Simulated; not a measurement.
# BeH2 (Ibam): H_i (6-fold void), q = −1, part 2 of 2

Wanted: the geometry of H_i (6-fold void) at charge −1 in BeH2 (Ibam), and the states that it brings. We take a cell of 72 host atoms with 1 H put in.

Plane-wave PAW DFT, PBEsol; relaxation and single points of a defect supercell at fixed charge in a uniform background.

So far: Starting point; Relaxing the atoms, PBEsol.

## Step 3: Single point

Level of this step: plane-wave PAW DFT, PBEsol; single point of a charged defect supercell on the structure relaxed with PBEsol.

The relaxed structure is kept and the sampling changed to a 2×2×2 shifted mesh. This run also reports how far each state near the gap is spread.

The sampling is now a 2×2×2 shifted mesh.

qm1.point/input.yaml

```yaml
crystal:
  checkpoint: "../qm1.relax.run"
  host: checkpoint
total_charge: -1
basis:
  ecutwfc: 420
  xc_grid: 2
hamiltonian:
  xc: pbesol
kpoints:
  mp_grid: { grid: [2, 2, 2], shift: [0.5, 0.5, 0.5] }
scf:
  occupations: { method: fermi_dirac, width: 0.01 }
  max_iter: 80
output:
  forces: true
  eigenvalues: true
  charged_corrections:
    epsilon: [3.63, 3.74, 3.59]
    static_epsilon: [4.37, 5.16, 5.26]
    defect_position: [0.784311, 0.507423, 0.440851]
  eigenstates: { localisation: true }
  populations: true
  band_densities: [{ bands: [v1, v1] }, { bands: [c1, c1] }]
  write_density: true
  write_potential: true
  volumetric_format: npy
checkpoint:
  read: "../qm1.relax.run"
  write: "../qm1.point.run"
  compress: false
  write_wavefunctions: false
  write_every: 100000
```

Launch:

```sh
$ dft run input.yaml --threads 4 --pin off --max-ram 7536MiB --backend cpu --events-out ev --progress --plain --runs-dir out
```

Numbers of over 12 decimals in the logs are rounded to 6 here.

Output:

```text
[...]
crystal.checkpoint: the structure is that of <dir>, a `relax` run, at its step 12: its result, under pbesol at a charge of -1 e; 73 atoms read, 0 with a starting moment; crystal.structure_sha256 for this input is
[...]
Crystal: 73 atoms, lattice volume = 527.207 Å³
Basis set: ecut = 420 eV, 10305 PW (Γ), exchange–correlation on 160×120×144 points (8 copies of the dense FFT grid, shifted against one another)
Bands: 122, of which v1, the nominal top of the filled ones, is band 49 counted from 1 (48 counted from 0)
Symmetry: 1 space group operations
[...]
k-points: 4 of 8 (time reversal used)
[...]
iter 1 solved again at ethr=1.62e-6 eV; its pass at ethr=3.10e-3 eV (dr2=1.59e-3 eV) is discarded
[...]
SCF iter   5: F=-2933.831098 eV  HF=-2933.831098 eV  |F-HF|=6.10e-9  |Δ(HF+E_count)|=   1.66e-7  Δρ=1.06e-6  dr2=8.18e-9  ethr=1.02e-10  ⟨swp⟩=10.8  Hψ=2216  notcnv=0
SCF 1 converged in 5 iterations: F = -2933.831098 eV  dr2 = 8.18e-9
[...]
SCF converged after 5 iterations
Free energy (F): -2933.831098 eV
[...]
Internal energy: -2933.831098 eV  (E = F + TS)
E sigma→0 (E₀):  -2933.831098 eV
Fermi energy:    2.648789 eV
[...]
--- Forces (eV/Å), atoms counted from 1 ---
  atom   1  Be    -0.00839665     0.00661981     0.00570016
  atom   2  Be     0.00104293     0.01090947     0.01426485
  [... 12 atoms left out ...]
  atom  15  Be    -0.01498969     0.06963987    -0.02945294
  [... 3 atoms left out ...]
  atom  19  Be     0.00335205    -0.00387998     0.01379826
  [... 4 atoms left out ...]
  atom  24  Be    -0.00075177     0.04021615    -0.03935916
  [... 11 atoms left out ...]
  atom  36  H      0.00856354    -0.05033801    -0.01159532
  [... 7 atoms left out ...]
  atom  44  H     -0.01809629    -0.02486120     0.02293652
  [... 1 atom left out ...]
  atom  46  H      0.01980125    -0.00879827    -0.01483787
  [... 9 atoms left out ...]
  atom  56  H      0.02332201    -0.04010531    -0.01269564
  [... 7 atoms left out ...]
  atom  64  H      0.00707575     0.01732859    -0.00536548
  [... 6 atoms left out ...]
  atom  71  H      0.01490093    -0.00680091    -0.00866502
  [... 1 atom left out ...]
  atom  73  H      0.01594981    -0.04793640    -0.00234809
  max |Σ_I F_I| component: 4.05e-5 eV/Å
[...]
F Makov-Payne    = n/a  (the rows are of the electrons' constant alone; dft place-levels tells what screens the charge)
[...]
--- Band table (eV) ---
[...]
[... further k-points left out ...]
--- Löwdin populations: 73 sites ---
  site symbol       q [e]
     0     Be      0.6076
     1     Be      0.5814
  [... 12 atoms left out ...]
    14     Be      0.5850
  [... 3 atoms left out ...]
    18     Be      0.5570
  [... 4 atoms left out ...]
    23     Be      0.5613
  [... 11 atoms left out ...]
    35      H      1.5493
  [... 7 atoms left out ...]
    43      H      1.5939
  [... 1 atom left out ...]
    45      H      1.5901
  [... 9 atoms left out ...]
    55      H      1.5788
  [... 7 atoms left out ...]
    63      H      1.5885
  [... 6 atoms left out ...]
    70      H      1.5846
  [... 1 atom left out ...]
    72      H      1.6620
  spilling = 0.063478 (of n_electrons = 98.000000)
--- Band densities, each state counted as filled ---
  window                                       electrons  max residual (eV)  cut levels
  bands: [v1, v1]                               2.000000             2.3e-9           0
  bands: [c1, c1]                               2.000000             2.6e-4           0
```

It took 17 s on 4 threads of Arm Neoverse V1, shared host; peak memory 1.5 GiB; 62 s of CPU time.

The column dr2 measures how far the density is from self-consistency, as an energy; F and HF (Harris–Foulkes) agree once it is small.

Under PBEsol at a 2×2×2 shifted mesh the largest force component on this structure is 0.08 eV/Å.

States next to the filling edge at the first k-point, on the run's own zero (eigenstates.tsv). The participation number counts the atoms that a state is spread over, of 73; bands count from 0.

```csv
spin,band,energy (eV),occupation,participation,largest share on,share
both,43,-1.528,2.00,41.8,H46,0.06
both,44,-1.480,2.00,40.0,H71,0.06
both,45,-1.361,2.00,50.3,H27,0.04
both,46,-1.054,2.00,36.2,H31,0.10
both,47,-0.083,2.00,6.2,H57,0.35
both,48,0.573,2.00,10.7,H73,0.24
both,49,4.546,0.00,58.8,H41,0.03
both,50,4.684,0.00,62.0,Be5,0.03
both,51,4.735,0.00,62.2,H34,0.03
both,52,4.860,0.00,57.5,H53,0.03
both,53,4.981,0.00,62.2,H51,0.03
```

Under PBEsol at the first k-point of a 2×2×2 shifted mesh, the highest filled state is spread over 11 of 73 atoms, and the lowest empty one, 3.97 eV above it, is spread over 59 of 73 atoms.

Valence electrons by atom (Löwdin), nearest atoms first, with the excess over far atoms of the same element, which can also hold differences between inequivalent host sites (the log counts sites from 0):

```csv
atom,distance from the centre (Å),electrons,excess
H73,0.48,1.662,0.074
Be24,1.12,0.561,-0.023
H44,1.65,1.594,0.005
Be19,1.96,0.557,-0.027
H71,2.02,1.585,-0.004
H64,2.04,1.589,0.000
H56,2.11,1.579,-0.010
H36,2.18,1.549,-0.039
```

Smooth density of the highest filled band in the ab plane at fractional z = 0.441, through the centre, with atoms of Be and H within 0.45 Å of it.

Values in Å⁻³, 13 rows by 16 columns, each cell a mean:
```
0.00 0.00 0.00 0.00 0.00 0.00 0.00 0.00 0.00 0.00 0.00 0.00 0.00 0.00 0.00 0.00
0.00 0.00 0.00 0.00 0.00 0.00 0.00 0.00 0.00 0.00 0.00 0.00 0.00 0.00 0.00 0.00
0.00 0.00 0.00 0.00 0.00 0.00 0.00 0.00 0.00 0.01 0.00 0.00 0.00 0.00 0.00 0.00
0.00 0.01 0.00 0.00 0.00 0.00 0.00 0.00 0.00 0.00 0.00 0.00 0.01 0.01 0.00 0.00
0.01 0.01 0.00 0.00 0.00 0.00 0.00 0.00 0.00 0.00 0.00 0.01 0.01 0.01 0.01 0.00
0.01 0.01 0.00 0.00 0.00 0.00 0.00 0.00 0.00 0.00 0.00 0.05 0.09 0.03 0.01 0.00
0.00 0.01 0.00 0.00 0.00 0.00 0.00 0.00 0.00 0.00 0.00 0.04 0.20 0.13 0.01 0.01
0.02 0.00 0.00 0.00 0.00 0.00 0.00 0.00 0.00 0.00 0.00 0.01 0.06 0.09 0.02 0.02
0.06 0.01 0.00 0.00 0.00 0.00 0.00 0.00 0.00 0.00 0.00 0.00 0.00 0.01 0.01 0.01
0.01 0.01 0.00 0.00 0.00 0.00 0.00 0.00 0.00 0.01 0.00 0.00 0.01 0.01 0.00 0.00
0.00 0.00 0.00 0.00 0.00 0.00 0.00 0.00 0.00 0.00 0.01 0.00 0.01 0.03 0.01 0.00
0.00 0.00 0.00 0.00 0.00 0.00 0.00 0.00 0.00 0.00 0.00 0.00 0.00 0.01 0.01 0.00
0.00 0.00 0.00 0.00 0.00 0.00 0.00 0.00 0.00 0.00 0.00 0.00 0.00 0.00 0.00 0.00
```
Columns run along a (11.6 Å), rows up along b (8.5 Å). Atoms in or near the plane, at fractional coordinates: Be at (0.63, 0.12), Be at (0.79, 0.22), Be at (0.36, 0.15), Be at (0.89, 0.51), H at (0.42, 0.24), H at (0.02, 0.84), H at (0.02, 0.35), H at (0.61, 0.24), H at (0.21, 0.77), H at (0.22, 0.30), H at (0.57, 0.79), H at (0.73, 0.51).

Smooth density of the lowest empty band in the ab plane at fractional z = 0.441, through the centre, with atoms of Be and H within 0.45 Å of it.

Ten steps, logarithmic in the rise over the least value, from '0' (0.03 × 1e-2 Å⁻³) to '9' (1.56 × 1e-2 Å⁻³), each cell a mean:
```
555677777766667877666776433344555
545677877766666776555777542223455
544567887766556666445788753111356
643456787765555665436899864200246
654335787654445554346899975321235
665433466544455543236899986543234
566654445666666543115789987655434
466766667788877653103678998776543
346676678899988765311367888777653
234566677899998876542235788878764
334556667889999876655323567767875
444555566778888877666653256766776
445665455667777776677775445677776
446676435666666666677887645678876
556777644566555665567898765677776
666777875666655565556899865567776
567777898777766666645799975456666
456677889888877778763589874356665
445667788999987788986468865556665
433566678899888778998667877776665
443456677888888777898766787777665
544556677778888877788766677777765
555566777777789887778766566666666
555667777766678887667765545556666
```
Columns run along a (11.6 Å), rows up along b (8.5 Å). Atoms in or near the plane, at fractional coordinates: Be at (0.63, 0.12), Be at (0.79, 0.22), Be at (0.36, 0.15), Be at (0.89, 0.51), H at (0.42, 0.24), H at (0.02, 0.84), H at (0.02, 0.35), H at (0.61, 0.24), H at (0.21, 0.77), H at (0.22, 0.30), H at (0.57, 0.79), H at (0.73, 0.51).

Electrostatic potential energy in the ab plane at fractional z = 0.441, through the centre, with atoms of Be and H within 0.45 Å of it. With pseudopotentials it is smooth inside the atoms' cores, unlike the true potential.

Values in eV, 13 rows by 16 columns, each cell a mean:
```
  5   6   6   6   6   5   4   3   4   3  -1   1   5   6   5   4
  0   6   5   4   5   5   5   3   4   2  -6  -7   3   6   5  -6
 -2   4   4 -11  -1   4   2   3   3  -6  -4  -9   0   5   6   1
 -5  -3   4  -4  -7   2   2   0   4   2   0   1   1   3   5   3
 -5 -16   0   4   1   2   3   4   5   6   5   5   0  -5   2   5
  4  -4  -1   4   4   3   4   5   6   6   6   5  -1 -22 -15   3
  5   4   3   4   5   5   5   5   6   5   5   5  -2 -12 -25  -4
 -2   5   3   3   5   6   6   5   6   5   3   3   4   2  -4  -6
-19   2   4 -12  -1   4   5   4   4   4   0  -6   1   5   5  -1
  2   3   5  -5 -11  -3   0  -2  -2  -3  -7 -20 -15   2   5   5
  6   5   5   5   0 -21 -17  -4 -11 -19  -8  -6 -16  -3   4   6
  6   6   6   6   4 -10 -25  -7  -2 -19  -9   3   1   1   4   5
  6   6   6   6   5   3  -5  -3   3   0  -2   3   5   5   5   5
```
Columns run along a (11.6 Å; values clipped at the 3rd and 97th percentile), rows up along b (8.5 Å). Atoms in or near the plane, at fractional coordinates: Be at (0.63, 0.12), Be at (0.79, 0.22), Be at (0.36, 0.15), Be at (0.89, 0.51), H at (0.42, 0.24), H at (0.02, 0.84), H at (0.02, 0.35), H at (0.61, 0.24), H at (0.21, 0.77), H at (0.22, 0.30), H at (0.57, 0.79), H at (0.73, 0.51).

From the caveats of place-levels on the PBEsol run of this state at a 2×2×2 shifted mesh, each cut to its opening words:

- charge −1: it parts from the run at its places by a charge that spreads by about 1.7 Å along one vector (1.1 Å or more is wide), by its potential at epsilon [3.63, 3.74, [...]
- charge −1: the far atoms show a dipole or second moment of the defect's charge, for which the correction takes or leaves out 0.098 eV: further moments aren't read, and [...]
- charge −1: its sublattices stand up to 0.1489 Å off the host's, which by the two runs' forces adds about +0.03 eV to its energy against the host's, and moves the band [...]

## Step 4: What came out

```
charge                                                                 : −1
total moment                                                           : none, the run has no spin polarisation
energy gained in the first finished relaxation of this state as set up : 2.32 eV, from the start as set up
largest displacement from the places given at the start                : 0.77 Å
neighbours of H73                                                      : Be 1.42, Be 1.50, H 2.04, H 2.08, H 2.10, H 2.13 Å
highest filled state at the first k-point                              : spread over 11 of 73 atoms
lowest empty state at the first k-point                                : 3.97 eV above it, spread over 59 of 73 atoms
```

What this shows: At charge −1 the cell relaxes by 2.32 eV from its start (a figure that depends in part on that start) in its first finished relaxation; after the last one (PBEsol) atoms stand up to 0.77 Å from the places given at the start; at the first k-point the highest filled state is spread over 11 of 73 atoms and the lowest empty one lies 3.97 eV above it. place-levels (PBEsol) holds charge −1 at 0 μB, and puts (0/−1) at 2.92 eV (no change of the lowest state) above the valence top, with a gap of 4.83 eV. The energy fell by 2.321 eV from the randomly displaced start; against the sites as typed, Be24 ends farthest off, by 0.77 Å, once the mean shift is taken out. Against a neutral run at the same places, place-levels reads the difference in charge as wide (1.69 Å where it is widest against the cell, wide from 1.13 Å); the carrier so read can be that of either run. Limits: the images are only 8.0 Å apart; PBEsol makes the gap too small and tends to spread out bound carriers.

[Logs are printed without paths, hosts, clocks, repeated set-up lines and the standing remarks that a program may print on its own settings, such as how far it seeks lower states.]

[Hosts, paths, dates, database ids (printed as entryN), source tags and the programs' standing remarks are cut or masked in the printed files.]

[A defect's name tells the site on which it was built; relaxed atoms can leave that site.]

[For some hosts the program warned that the k-mesh of the response run may be too coarse for force constants and the static dielectric constant; such warnings are not shown here.]
